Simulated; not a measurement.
## From HSE06 to G0W0: GaCuSe2 (I-42d)

How far does one-shot GW move the HSE06 gap of GaCuSe2 (I-42d)?

Calculated with an electronic-structure code; HSE06, then G0W0 on it, plane waves, PAW.

**What was measured.**

- Gap 1.72 eV: thermal gap from intrinsic conductivity perpendicular to c, 380-530 K; temperature-dependent electrical conductivity; bulk crystal (n-type Bridgman-grown single crystal) (“Growth and anisotropy of transport properties of CuGaSe2 single crystals”, 2018, pmc:6251020).

- Gap 1.7 eV: thermal gap from Hall coefficient in intrinsic region, perpendicular to c; temperature-dependent Hall effect; bulk crystal (n-type Bridgman-grown single crystal) (“Growth and anisotropy of transport properties of CuGaSe2 single crystals”, 2018, pmc:6251020).

This is a report of a sequence of runs, with most program output left out.

In doubt: masses and optical values from hybrid runs of this build are listed as unsure (step 3), which bears on the screening that GW takes from such a start; one-shot GW on d or f shells is unsure (step 3), so the values of those runs are not to be relied on.

### Step 1. Starting point

It takes space group I-42d (No. 122, tetragonal). Conventional cell: a = 5.619 Å, b = 5.619 Å, c = 11.026 Å, α = 90.00°, β = 90.00°, γ = 90.00°. Nearest to Ga lie 4 Se at 2.42 Å. Cu has 4 Se at 2.42 Å nearest. Nearest to Se lie 2 Ga at 2.42 Å and 2 Cu at 2.42 Å. Farther neighbours and most contacts between anions are not listed.

The cell and positions come from the Crystallography Open Database and are kept as given unless a step says otherwise.

### Step 2. HSE06 levels on the mesh and at the corners of the zone

HSE06 mixes in a quarter of exact exchange at short range. Exchange couples all pairs of k points, which makes a full band path dear, so levels are read on the mesh and at chosen points.

This step: DFT, HSE06, plane waves, PAW; PAW set soft_1.

The input, input.yaml:

```yaml
crystal:
  lattice:
    - [-2.80955, 2.80955, 5.513]
    - [2.80955, -2.80955, 5.513]
    - [2.80955, 2.80955, -5.513]
  atoms:
    - { symbol: Ga, position: [0.5, 0.5, 0.0] }
    - { symbol: Ga, position: [0.25, 0.75, 0.5] }
    - { symbol: Cu, position: [0.0, 0.0, 0.0] }
    - { symbol: Cu, position: [0.75, 0.25, 0.5] }
    - { symbol: Se, position: [0.375, 0.37562, 0.50062] }
    - { symbol: Se, position: [0.62438, 0.125, 0.99938] }
    - { symbol: Se, position: [0.875, 0.87438, 0.49938] }
    - { symbol: Se, position: [0.12562, 0.625, 0.00062] }
kpoints:
  mp_grid: { grid: [4, 4, 4] }
  band_path:
    path:
      - [0.0, 0.0, 0.0]
      - [0.0, 0.0, 0.5]
      - [0.25, 0.25, 0.25]
      - [0.0, 0.5, 0.0]
      - [0.5, 0.5, -0.5]
      - [0.31492883, 0.68507117, -0.31492883]
      - [-0.31492883, 0.31492883, 0.31492883]
      - [-0.12985765, 0.12985765, 0.5]
    npoints: 1
hamiltonian:
  xc: hse06
  pseudopotentials: { kind: paw, paw: { folder: soft_1 } }
scf:
  occupations: { method: fixed }
  n_extra_bands: 6
output:
  eigenvalues: true
```

Command:

```
dft run input.yaml --threads 3 --pin off --max-ram 92160MiB --backend cuda --events-out ev --progress --plain --runs-dir out --devices 1 --max-vram 13GiB
```

Elapsed: 69 s, on 1 × NVIDIA H100 80GB HBM3 (shared by 6 runs) with 3 threads of AMD EPYC 7R13 (Zen 3), shared host; peak memory 1.8 GiB.

Numbers from this step:

```yaml
gap: 1.430 eV
valence_top_at: Γ
conduction_bottom_at: Γ
least_direct_gap: 1.430 eV
exact_exchange_fraction: 0.25
```

The gap is direct, at Γ.

### Step 3. One-shot GW

G0W0 replaces the xc potential by the self-energy, built once from these orbitals. Only a window of levels is corrected, while the sums run over the empty bands that the input names. This step takes PAW set soft_1 files.

This step: G0W0 on HSE06, plane waves, PAW; PAW set soft_1.

input.yaml, the sections that differ from step 2:

```yaml
kpoints:
  mp_grid: { grid: [4, 4, 4] }
scf:
  occupations: { method: fixed }
gw:
  n_empty_bands: 1035
  ecut_chi: 190.0
  qp_bands: [v2, c2]
  qp_kpoints: band_edges
  screening: { model: contour_deformation }
# crystal, hamiltonian: as in step 2
# output: removed
```

Wall time 6.5 min (1 × NVIDIA H100 80GB HBM3 (shared by 6 runs) with 3 threads); peak memory 5.2 GiB; 9.3 min of CPU time.

This step gave:

- bands summed: 1099
- RPA ε∞ on this mesh (eigenvalues): 6.953, 6.953, 7.114
- plane waves in the screening matrix: 1033
- q-points in the mesh: 64
- G0W0 gap on the mesh: 1.340 eV
- k of the valence top: 0, 0, 0
- k of the conduction bottom: 0, 0, 0
- starting gap on the mesh: 1.430 eV
- Z at the valence top: 0.7614
- Z at the conduction bottom: 0.8082
- least direct G0W0 gap on the computed points: 1.340 eV

The gap on the mesh goes from 1.43 eV to 1.34 eV, a correction of −0.09 eV. Between the two edge states, bare exchange in place of the xc potential would open the gap by 6.98 eV, and correlation takes back 7.07 eV.

Limits: finite bands, cutoff and mesh; d shell near the gap, gap tends to lie low; no spin-orbit coupling. v1 is the top filled band, c1 the lowest empty one. The levels before and after the correction (eV, zero at the valence-band top of each column):

|  | conduction bottom | valence top |
| --- | --- | --- |
| HSE06 | 1.43 | 0.00 |
| G0W0 | 1.34 | 0.00 |

|  | level | occupation | energy (eV) |
| --- | --- | --- | --- |
| HSE06 | Γ v2 | 2 | -0.119 |
| HSE06 | Γ v1 | 2 | 0.000 |
| HSE06 | Γ c1 | 0 | 1.430 |
| HSE06 | Γ c2 | 0 | 2.874 |
| G0W0 | Γ v2 | 2 | -0.136 |
| G0W0 | Γ v1 | 2 | 0.000 |
| G0W0 | Γ c1 | 0 | 1.340 |
| G0W0 | Γ c2 | 0 | 2.752 |

Mean over the mesh in bins of 0.25 1/Å. Static inverse dielectric function, diagonal against length of q+G:

length of q+G (Å⁻¹), static inverse dielectric function, diagonal and a bar from the least value:
```
     0.31      0.188 
     0.50      0.234 ##
     1.00      0.376 #######
     1.25      0.447 ##########
     1.49      0.515 ############
     1.75      0.584 ###############
     2.26      0.701 ###################
     2.51      0.747 #####################
     2.76      0.784 ######################
     3.25      0.843 #########################
     3.50      0.868 #########################
     3.75      0.890 ##########################
     4.00      0.909 ###########################
     4.50      0.937 ############################
     4.75      0.947 ############################
     5.00      0.956 #############################
     5.50      0.969 #############################
     5.75      0.974 #############################
     6.00      0.978 ##############################
     6.25      0.982 ##############################
     6.75      0.987 ##############################
     6.97      0.989 ##############################
```

The parts of the quasiparticle energy at the two band edges (eV; QP = start + Σx + Σc − Vxc):

| run | edge | start | Σx | Σc | Vxc | Z | QP |
| --- | --- | --- | --- | --- | --- | --- | --- |
| G0W0 | valence top | 7.76 | -28.71 | 3.36 | -25.43 | 0.76 | 7.85 |
| G0W0 | conduction bottom | 9.19 | -10.41 | -3.71 | -14.11 | 0.81 | 9.19 |

For a hybrid start, Vxc holds its share of exact exchange.

### Step 4. Summary of results

```yaml
hse06_gap: 1.43 eV, direct
g0w0_gap_on_the_mesh: 1.34 eV, from k = Γ to k = Γ
gw_settings: 4×4×4 mesh, 1035 empty bands, screening to 190 eV, PAW set soft_1 files
known_limits: not at the basis limit; d shell near the gap, gap tends to lie low; no spin-orbit coupling
```

**Reading.** The correction moves the gap on the mesh from 1.43 eV to 1.34 eV (−0.09 eV): the valence edge shifts by +0.08 eV and the conduction edge by −0.01 eV on the run's own scale. Z is 0.76 and 0.81 at the edges, as usual for well-defined quasiparticles. The GW step took 6.5 min, about 5.7 times the 69 s of the HSE06 step. Bands and cutoff are finite, so the gap is not at the basis limit. The miss can reach some tenths of an eV and take either sign; the mesh is an error of its own. Against experiment, by G0W0@HSE06: the gap of 1.34 eV lies −0.38 eV from the measured 1.72 eV (transport, 2018); the gap of 1.34 eV lies −0.36 eV from the measured 1.7 eV (transport, 2018). The calculation has static nuclei and no excitons; a measured gap holds zero-point and thermal motion, which mostly lowers it. A d shell, filled or nearly so, lies near the gap. One-shot GW converges very slowly in bands there, not always from below, and on a semilocal start the gap tends to come out low; starts rich in exact exchange can overshoot instead. The many-body steps are scalar-relativistic: spin-orbit coupling is not in them.

[Paths, hosts, dates, memory and timing lines, banners, echoed tables and standing remarks are left out of the program output.]

[Logs are printed without paths, hosts, clocks, repeated set-up lines and the standing remarks that a program may print on its own settings, such as how far it seeks lower states.]

[Runs of the session that timed out or met a known fault of the program may be left out.]

[Cells called generated may have been cut or substituted from an entry of the Crystallography Open Database or the Materials Project.]

[Hosts, paths, dates, database ids (printed as entryN), source tags and the programs' standing remarks are cut or masked in the printed files.]
